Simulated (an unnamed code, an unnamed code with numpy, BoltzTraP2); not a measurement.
# CSO: band edges, effective masses and transport, part 3 of 4

How do electrons and holes move in CSO? Find the band edges, their curvature and the transport coefficients against doping.

unnamed code; DFT PBEsol, scalar-relativistic, plane waves, PAW.

So far, gap on the ground-state mesh (eV): step 2 (a first look on a coarse mesh) 4.92; step 3 (rough relaxation) 4.91; step 4 (relaxing the structure) 4.87; step 5 (tighter thresholds) 4.86.

## 7. Search between mesh points

An extremum need not lie on a mesh point. Small steps around each candidate give slope and curvature, and a Newton step moves towards the true extremum.

Contents of input.yaml:

```yaml
crystal:
  lattice:
    - [2.7378795343, -3.274118353, -0.0383530766]
    - [2.7378795343, 3.274118353, -0.0383530766]
    - [-1.0393611129, 0.0, 4.0876353856]
  atoms:
    - { symbol: C, position: [0.5807211213, 0.5807211213, 0.2498381571] }
    - { symbol: S, position: [0.3192348096, 0.3192348096, 0.9888628567] }
    - { symbol: O, position: [0.7758550691, 0.7758550691, 0.4445779862] }
kpoints:
  mp_grid: { grid: [6, 6, 6] }
hamiltonian:
  xc: pbesol
scf:
  occupations: { method: gaussian, width: 0.01 }
  n_extra_bands: 9
output:
  eigenvalues: true
  eigenstates:
    kpoints:
      - [0.1, -0.1, 0.1]
      - [0.133274803, -0.066725197, 0.087368131]
      - [0.060208021, -0.060208021, 0.1]
      - [0.099533876, -0.100466124, 0.149679053]
      - [0.095391661, -0.048333983, 0.09106792]
      - [0.151666017, -0.104608339, 0.09106792]
      - [0.12319924, -0.07680076, 0.126196315]
      - [0.123858438, -0.076141562, 0.055939524]
      [... 30 more points cut here ...]
checkpoint:
  read: start.run
  write: ck
  compress: false
  write_wavefunctions: false
  write_every: 100000
```

Command:

```sh
$ dft run input.yaml --threads 2 --pin off --max-ram 5120MiB --backend cpu --events-out ev --progress --plain --runs-dir out
```

Numbers of over 12 decimals in the logs are rounded to 6 here.

Output:

```text
[...]
Crystal: 3 atoms, lattice volume = 73.023 Å³
Basis set: ecut = 420 eV, 1399 PW (Γ)
Bands: 17, of which v1, the nominal top of the filled ones, is band 8 counted from 1 (7 counted from 0)
Symmetry: 2 space group operations
[...]
k-points: 68 of 216 (time reversal used)
[...]
SCF iter   3: F=-1691.283454 eV  HF=-1691.283454 eV  |F-HF|=1.16e-9  |Δ(HF+E_count)|=   3.61e-9  Δρ=2.46e-6  dr2=2.91e-9  ethr=1.00e-10  ⟨swp⟩=1.0  Hψ=2584  notcnv=0
SCF 1 converged in 3 iterations: F = -1691.283454 eV  dr2 = 2.91e-9
[...]
SCF converged after 3 iterations
Free energy (F): -1691.283454 eV
[...]
Internal energy: -1691.283454 eV  (E = F + TS)
E sigma→0 (E₀):  -1691.283454 eV
Fermi energy:    0.940517 eV
[...]
--- Band table (eV; the first three rows and the last of 68) ---
  k-point 0: bands = [... 4 lower, -5.7476, -5.5296, -1.6413, -1.6274, 3.4028, 3.4084, 4.0990, 7.0469, ... 5 higher]
  k-point 1: bands = [... 4 lower, -5.7601, -5.6289, -1.7284, -1.6058, 3.4419, 3.5193, 4.5891, 7.0272, ... 5 higher]
  k-point 2: bands = [... 4 lower, -5.7788, -5.7661, -1.9129, -1.5336, 3.5201, 3.8475, 5.6530, 7.0013, ... 5 higher]
  k-point 67: bands = [... 4 lower, -6.0976, -6.0581, -2.0572, -2.0388, 4.2188, 4.2324, 6.0277, 8.0522, ... 5 higher]
```

Elapsed: 4.4 s, on 2 threads of Intel Xeon Platinum 8488C (Sapphire Rapids), shared host; peak memory 0.44 GiB.

## 8. Locating the extrema

input.yaml, the sections that differ from step 7:

```yaml
output:
  eigenvalues: true
  eigenstates:
    kpoints:
      - [0.088489335, -0.130394748, 0.085952538]
      - [0.099580936, -0.119303147, 0.081741914]
      - [0.075225342, -0.117130755, 0.085952538]
      - [0.08833396, -0.130550123, 0.102512222]
      - [0.086953222, -0.113172743, 0.082975177]
      - [0.105711341, -0.131930861, 0.082975177]
      - [0.096222415, -0.122661668, 0.094684643]
      - [0.096442148, -0.122441935, 0.071265712]
      [... 30 more points cut here ...]
# crystal, kpoints, hamiltonian, scf, checkpoint: as in step 7
```

Output:

```text
[...]
Crystal: 3 atoms, lattice volume = 73.023 Å³
Basis set: ecut = 420 eV, 1399 PW (Γ)
Bands: 17, of which v1, the nominal top of the filled ones, is band 8 counted from 1 (7 counted from 0)
Symmetry: 2 space group operations
[...]
k-points: 68 of 216 (time reversal used)
[...]
--- Band table (eV; the first three rows and the last of 68) ---
  k-point 0: bands = [... 4 lower, -5.7476, -5.5296, -1.6413, -1.6274, 3.4028, 3.4084, 4.0990, 7.0469, ... 5 higher]
  k-point 1: bands = [... 4 lower, -5.7601, -5.6289, -1.7284, -1.6058, 3.4419, 3.5193, 4.5891, 7.0272, ... 5 higher]
  k-point 2: bands = [... 4 lower, -5.7788, -5.7661, -1.9129, -1.5336, 3.5201, 3.8475, 5.6530, 7.0013, ... 5 higher]
  k-point 67: bands = [... 4 lower, -6.0976, -6.0581, -2.0572, -2.0388, 4.2188, 4.2324, 6.0277, 8.0522, ... 5 higher]
[key lines of the parts left out:]
SCF converged after 3 iterations
Free energy (F): -1691.283454 eV
Fermi energy:    0.940517 eV
```

It took 3.9 s on 2 threads; peak memory 0.43 GiB; 7.4 s of CPU time.

## 9. Effective masses

Central differences along 13 directions give the curvature at each extremum. Two step lengths are used, which the caption names.

input.yaml, the sections that differ from step 8:

```yaml
output:
  eigenvalues: true
  eigenstates:
    kpoints:
      - [0.090075991, -0.1301208, 0.088011578]
      - [0.093561967, -0.126634824, 0.086688222]
      - [0.085907254, -0.125952063, 0.088011578]
      - [0.090027158, -0.130169633, 0.093216117]
      - [0.089593206, -0.1247081, 0.087075824]
      - [0.095488691, -0.130603585, 0.087075824]
      - [0.092506419, -0.127690372, 0.090755989]
      - [0.092575478, -0.127621313, 0.083395659]
      [... 257 more points cut here ...]
# crystal, kpoints, hamiltonian, scf, checkpoint: as in step 8
```

Output:

```text
[...]
Crystal: 3 atoms, lattice volume = 73.023 Å³
Basis set: ecut = 420 eV, 1399 PW (Γ)
Bands: 17, of which v1, the nominal top of the filled ones, is band 8 counted from 1 (7 counted from 0)
Symmetry: 2 space group operations
[...]
k-points: 68 of 216 (time reversal used)
[...]
SCF iter   3: F=-1691.283454 eV  HF=-1691.283454 eV  |F-HF|=1.16e-9  |Δ(HF+E_count)|=   3.61e-9  Δρ=2.46e-6  dr2=2.91e-9  ethr=1.00e-10  ⟨swp⟩=1.0  Hψ=2584  notcnv=0
SCF 1 converged in 3 iterations: F = -1691.283454 eV  dr2 = 2.91e-9
[...]
SCF converged after 3 iterations
Free energy (F): -1691.283454 eV
[...]
Internal energy: -1691.283454 eV  (E = F + TS)
E sigma→0 (E₀):  -1691.283454 eV
Fermi energy:    0.940517 eV
[...]
--- Band table (eV; the first three rows and the last of 68) ---
  k-point 0: bands = [... 4 lower, -5.7476, -5.5296, -1.6413, -1.6274, 3.4028, 3.4084, 4.0990, 7.0469, ... 5 higher]
  k-point 1: bands = [... 4 lower, -5.7601, -5.6289, -1.7284, -1.6058, 3.4419, 3.5193, 4.5891, 7.0272, ... 5 higher]
  k-point 2: bands = [... 4 lower, -5.7788, -5.7661, -1.9129, -1.5336, 3.5201, 3.8475, 5.6530, 7.0013, ... 5 higher]
  k-point 67: bands = [... 4 lower, -6.0976, -6.0581, -2.0572, -2.0388, 4.2188, 4.2324, 6.0277, 8.0522, ... 5 higher]
```

Run time: 10 s. Hardware: 2 threads; peak memory 0.46 GiB; 20 s of CPU time.

Numbers from this step:

```
gap                             : 4.836 eV
least direct gap at the extrema : 5.000 eV
```

Principal masses from central differences at 0.008 and 0.03 1/Å; none where several bands meet, where no mass tensor could be fitted or where the gap at the point is too small for a parabola. Band extrema:

```
      band              point      k1       k2       k3  valleys in the zone  degeneracy  E - E_VBM (eV)  direct gap there (eV)  m1 (m_e)  m2 (m_e)  m3 (m_e)  DOS mass of one valley (m_e)  conductivity mass (m_e)  non-parabolicity (1/eV)
conduction  (0.09,-0.13,0.09)  0.0901  -0.1301    0.088                    4           1           4.836                  5.001      1.06      1.94      3.98                          2.02                     1.76                        -
conduction  (0.09,0.09,-0.13)  0.0909   0.0909  -0.1276                    2           1           4.839                      5      1.08      1.96      4.28                          2.09                      1.8                        -
conduction                  Y    -0.5     -0.5        0                    1           1           4.916                  5.063     0.954      7.31      10.5                          4.19                     2.34                        -
   valence                V_2       0     -0.5        0                    2           1               0                  5.045      2.81      5.17      13.2                          5.76                      4.8                        -
   valence                  A       0        0     -0.5                    1           1         -0.0064                  5.056      2.84      5.02      13.7                          5.81                     4.81                        -
```

Cartesian directions of the cell. Directional masses, by row:

```csv
band,point,branch from the edge,offset from the edge (eV),m along 100 (m_e),m along 010 (m_e),m along 001 (m_e),m along 110 (m_e),m along 101 (m_e),m along 011 (m_e),m along 111 (m_e)
conduction,"(0.09,-0.13,0.09)",1,0,1.44,2.13,1.84,1.41,1.09,2.15,1.22
conduction,"(0.09,0.09,-0.13)",1,0,1.55,4.24,1.27,2.3,1.09,1.95,1.46
conduction,Y,1,0,4.44,6.96,1.07,5.83,1.13,1.89,1.56
valence,V_2,1,0,5.03,4.53,4.87,5.5,12.2,3.61,6.72
valence,A,1,0,9.41,2.83,5.98,4.4,12.4,3.86,5.84
```

The refined gap is 4.836 eV, 26 meV under the value on the ground-state mesh, which misses an extremum.

## 10. Transport from the interpolated bands

Boltzmann transport with one relaxation time: doping only moves the chemical potential, and τ drops out of the Seebeck and Hall coefficients.

This step: DFT PBEsol, scalar-relativistic, plane waves, PAW (unnamed code with numpy post-processing).

This step gave:

| Property | Result |
| --- | --- |
| hole density-of-states mass at 300 K | 11.8 m_e, all valleys |
| electron density-of-states mass at 300 K | 7.11 m_e, all valleys; rough where light |
| gap used | 4.836 eV |

Rigid bands, constant relaxation time; rows that the mesh does not resolve are left out. Transport, by row, the first 40 of 48 rows:

```csv
T (K),"doping (cm^-3, + holes)",mu - E_VBM (eV),S x (uV/K),S y (uV/K),S z (uV/K),sigma/tau x (1/(Ω m s)),sigma/tau y (1/(Ω m s)),sigma/tau z (1/(Ω m s)),kappa_e/tau x (W/(m K s)),kappa_e/tau y (W/(m K s)),kappa_e/tau z (W/(m K s)),S² sigma/tau x (W/(m K² s)),S² sigma/tau y (W/(m K² s)),S² sigma/tau z (W/(m K² s)),"R_H, B along z (cm³/C)",Lorenz number (1e-8 V²/K²),conductivity mass (m_e),minority/majority carriers,mean S with tau ~ 1/DOS (uV/K)
300,-1.00e21,4.87,-183.8,-152.9,-181.8,1.02e19,4.74e18,9.41e18,7.22e13,3.07e13,6.56e13,3.45e11,1.11e11,3.11e11,-0.00549,2.31,3.47,1.60e-82,-100.1
300,-3.00e20,4.829,-264.8,-233.2,-263.8,3.21e18,1.69e18,2.96e18,2.27e13,9.64e12,2.06e13,2.25e11,9.18e10,2.06e11,-0.0191,2.24,3.23,2.50e-81,-187.3
300,-1.00e20,4.798,-352.4,-321.5,-352,1.09e18,5.96e17,1.01e18,7.60e12,3.22e12,6.87e12,1.36e11,6.16e10,1.25e11,-0.0578,2.19,3.14,2.60e-80,-278.1
300,-3.00e19,4.765,-453.7,-423,-453.5,3.30e17,1.83e17,3.04e17,2.28e12,9.66e11,2.06e12,6.80e10,3.27e10,6.26e10,-0.193,2.16,3.1,3.00e-79,-380.5
300,-1.00e19,4.736,-547.7,-517.1,-547.6,1.10e17,6.13e16,1.02e17,7.60e11,3.22e11,6.86e11,3.31e10,1.64e10,3.05e10,-0.581,2.16,3.09,2.70e-78,-474.8
300,-3.00e18,4.705,-651.2,-620.6,-651.1,3.31e16,1.84e16,3.05e16,2.28e11,9.66e10,2.06e11,1.41e10,7.10e9,1.29e10,-1.94,2.15,3.09,3.10e-77,-578.4
300,-1.00e18,4.677,-745.8,-715.2,-745.7,1.10e16,6.15e15,1.02e16,7.60e10,3.22e10,6.86e10,6.14e9,3.14e9,5.66e9,-5.81,2.15,3.09,2.80e-76,-673.1
300,-1.00e17,4.617,-944.2,-913.6,-944.1,1.10e15,6.15e14,1.02e15,7.60e9,3.22e9,6.86e9,9.85e8,5.13e8,9.07e8,-58.1,2.15,3.09,2.80e-74,-871.5
300,1.00e17,0.2384,1012,992.7,1013,4.43e14,5.19e14,4.97e14,2.04e9,2.08e9,2.28e9,4.53e8,5.11e8,5.09e8,56,1.46,5.8,2.80e-74,948.1
300,1.00e18,0.1789,813.3,794.3,814.3,4.43e15,5.19e15,4.97e15,2.04e10,2.08e10,2.28e10,2.93e9,3.27e9,3.29e9,5.6,1.46,5.8,2.80e-76,749.6
300,3.00e18,0.1505,718.7,699.6,719.6,1.33e16,1.56e16,1.49e16,6.13e10,6.25e10,6.84e10,6.86e9,7.62e9,7.72e9,1.87,1.46,5.8,3.10e-77,655
300,1.00e19,0.1193,615,595.9,615.9,4.43e16,5.18e16,4.97e16,2.04e11,2.08e11,2.28e11,1.67e10,1.84e10,1.88e10,0.56,1.46,5.8,2.70e-78,551.3
300,3.00e19,0.0907,520.4,501.4,521.4,1.33e17,1.55e17,1.49e17,6.12e11,6.25e11,6.83e11,3.60e10,3.91e10,4.05e10,0.187,1.46,5.8,3.00e-79,456.9
300,1.00e20,0.0591,417.2,398,418.1,4.41e17,5.16e17,4.95e17,2.04e12,2.08e12,2.28e12,7.68e10,8.17e10,8.66e10,0.0559,1.47,5.82,2.70e-80,353.9
300,3.00e20,0.0291,323.8,304.4,324.7,1.32e18,1.53e18,1.48e18,6.10e12,6.21e12,6.81e12,1.38e11,1.42e11,1.56e11,0.0186,1.47,5.87,2.80e-81,261.4
300,1.00e21,-0.0073,224.3,204.2,225,4.29e18,4.90e18,4.82e18,2.01e13,2.03e13,2.24e13,2.16e11,2.04e11,2.44e11,0.00549,1.5,6.04,2.00e-82,164.5
600,-1.00e21,4.815,-272.3,-254.2,-269.6,9.52e18,3.60e18,8.66e18,8.62e13,3.60e13,7.77e13,7.06e11,2.33e11,6.30e11,-0.00454,1.53,3.88,1.20e-40,-212.5
600,-3.00e20,4.747,-371.3,-350.6,-368.7,2.89e18,1.14e18,2.63e18,2.67e13,1.13e13,2.41e13,3.98e11,1.40e11,3.58e11,-0.0158,1.55,3.81,1.40e-39,-305.8
600,-1.00e20,4.689,-464.4,-443,-461.9,9.67e17,3.86e17,8.82e17,9.00e12,3.83e12,8.10e12,2.09e11,7.58e10,1.88e11,-0.0482,1.56,3.78,1.30e-38,-397.4
600,-3.00e19,4.626,-567.6,-545.9,-565.1,2.91e17,1.17e17,2.65e17,2.71e12,1.15e12,2.44e12,9.36e10,3.47e10,8.46e10,-0.161,1.56,3.77,1.50e-37,-500.1
600,-1.00e19,4.569,-662.1,-640.3,-659.6,9.69e16,3.89e16,8.84e16,9.04e11,3.85e11,8.14e11,4.25e10,1.60e10,3.84e10,-0.485,1.56,3.77,1.40e-36,-594.5
600,-3.00e18,4.507,-765.8,-744,-763.3,2.91e16,1.17e16,2.65e16,2.71e11,1.16e11,2.44e11,1.71e10,6.47e9,1.54e10,-1.62,1.56,3.77,1.50e-35,-698.2
600,-1.00e18,4.45,-860.5,-838.7,-857.9,9.69e15,3.90e15,8.84e15,9.04e10,3.85e10,8.14e10,7.18e9,2.74e9,6.51e9,-4.85,1.56,3.77,1.40e-34,-792.8
600,-1.00e17,4.331,-1059,-1037,-1056,9.69e14,3.90e14,8.84e14,9.04e9,3.85e9,8.14e9,1.09e9,4.19e8,9.86e8,-48.5,1.56,3.77,1.40e-32,-991.2
600,1.00e17,0.5374,1088,1062,1084,3.44e14,3.49e14,3.84e14,2.68e9,2.15e9,2.72e9,4.07e8,3.93e8,4.51e8,49.7,1.17,7.85,1.40e-32,1037
600,1.00e18,0.4183,889.1,863.3,885.5,3.44e15,3.49e15,3.84e15,2.68e10,2.15e10,2.72e10,2.72e9,2.60e9,3.01e9,4.97,1.17,7.85,1.40e-34,838.8
600,3.00e18,0.3615,794.5,768.6,790.8,1.03e16,1.05e16,1.15e16,8.03e10,6.44e10,8.17e10,6.52e9,6.18e9,7.20e9,1.66,1.17,7.85,1.50e-35,744.1
600,1.00e19,0.2992,690.7,664.9,687.1,3.44e16,3.48e16,3.84e16,2.68e11,2.15e11,2.72e11,1.64e10,1.54e10,1.81e10,0.497,1.17,7.85,1.40e-36,640.4
600,3.00e19,0.2423,596.1,570.3,592.4,1.03e17,1.04e17,1.15e17,8.03e11,6.44e11,8.16e11,3.67e10,3.40e10,4.04e10,0.166,1.17,7.86,1.50e-37,545.8
600,1.00e20,0.1797,492.4,466.6,488.8,3.44e17,3.47e17,3.83e17,2.68e12,2.14e12,2.72e12,8.33e10,7.56e10,9.14e10,0.0496,1.17,7.88,1.30e-38,442.3
600,3.00e20,0.1219,398.1,372.2,394.3,1.02e18,1.03e18,1.14e18,8.03e12,6.41e12,8.15e12,1.62e11,1.43e11,1.78e11,0.0164,1.18,7.93,1.50e-39,348.5
600,1.00e21,0.0563,295.4,269.4,291.3,3.35e18,3.33e18,3.73e18,2.67e13,2.12e13,2.71e13,2.92e11,2.41e11,3.17e11,0.00479,1.2,8.12,1.20e-40,247.6
900,-1.00e21,4.745,-307.7,-297.3,-305.1,8.71e18,3.06e18,7.87e18,8.99e13,3.34e13,8.03e13,8.25e11,2.70e11,7.33e11,-0.00369,1.15,4.3,1.60e-26,-274.9
900,-3.00e20,4.647,-410.4,-398.8,-407.7,2.64e18,9.40e17,2.38e18,2.73e13,1.03e13,2.44e13,4.44e11,1.50e11,3.96e11,-0.0128,1.15,4.25,1.90e-25,-373.6
900,-1.00e20,4.56,-504.7,-492.8,-502.1,8.81e17,3.16e17,7.97e17,9.12e12,3.46e12,8.15e12,2.24e11,7.67e10,2.01e11,-0.0389,1.15,4.24,1.80e-24,-466.8
900,-3.00e19,4.467,-608.3,-596.3,-605.7,2.65e17,9.50e16,2.39e17,2.74e12,1.04e12,2.45e12,9.79e10,3.38e10,8.78e10,-0.13,1.16,4.23,2.00e-23,-570
900,-1.00e19,4.381,-702.9,-690.9,-700.3,8.82e16,3.17e16,7.98e16,9.13e11,3.47e11,8.16e11,4.36e10,1.51e10,3.91e10,-0.391,1.16,4.23,1.80e-22,-664.5
900,-3.00e18,4.288,-806.7,-794.6,-804.1,2.65e16,9.51e15,2.39e16,2.74e11,1.04e11,2.45e11,1.72e10,6.00e9,1.55e10,-1.3,1.16,4.23,2.00e-21,-768.2
900,-1.00e18,4.203,-901.4,-889.3,-898.7,8.82e15,3.17e15,7.98e15,9.13e10,3.47e10,8.16e10,7.17e9,2.51e9,6.45e9,-3.91,1.16,4.23,1.80e-20,-862.9
900,-1.00e17,4.024,-1100,-1088,-1097,8.82e14,3.17e14,7.98e14,9.13e9,3.47e9,8.16e9,1.07e9,3.75e8,9.61e8,-39.1,1.16,4.23,1.80e-18,-1061
```

Mean of the diagonal. Seebeck coefficient against p-type doping:

```
p-type doping (cm^-3)  300 K (μV/K)  600 K (μV/K)  900 K (μV/K)
               1.0e17          1006          1078          1111
               1.0e18           807           879           913
               3.0e18           713           785           818
               1.0e19           609           681           714
               3.0e19           514           586           620
               1.0e20           411           483           516
               3.0e20           318           388           421
               1.0e21           218           285           318
```

The density of states has structure finer than the step of the table below, so its rows give means over 0.25 eV, whole bins alone (the curve runs from -1.5 to 6.3 eV). Peaks (eV: height): -0.220: 11.2, -0.140: 12.6, 4.980: 7.33.

The density of states by energy, zero at the valence-band maximum; means over each step:

```
energy (eV)  density of states (states/eV/cell)
      -0.75                                   0
      -0.50                                3.43
      -0.25                                9.52
       0.00                                3.05
       0.25                                   0
       0.50                                   0
       0.75                                   0
       1.00                                   0
       1.25                                   0
       1.50                                   0
       1.75                                   0
       2.00                                   0
       2.25                                   0
       2.50                                   0
       2.75                                   0
       3.00                                   0
       3.25                                   0
       3.50                                   0
       3.75                                   0
       4.00                                   0
       4.25                                   0
       4.50                                   0
       4.75                               0.209
       5.00                                6.13
       5.25                                5.45
       5.50                                3.56
       5.75                               0.707
       6.00                               0.128
```

Settings: bands on 10×10×10 points, 1589 star functions (5 a point), sums on 50×50×50; no shift of the gap.

The thermal density-of-states mass of electrons, 7.1 mₑ, differs from 5.1 mₑ from the curvature and the valley count: further valleys within a few kT add their states.

(Part 3 of 4 ends here.)

[Launcher and loader lines and one remark on files are left out of these logs.]

[Logs are printed without paths, hosts, clocks, repeated set-up lines and the standing remarks that a program may print on its own settings, such as how far it seeks lower states.]

[Hosts, paths, dates, database ids (printed as entryN), source tags and the programs' standing remarks are cut or masked in the printed files.]
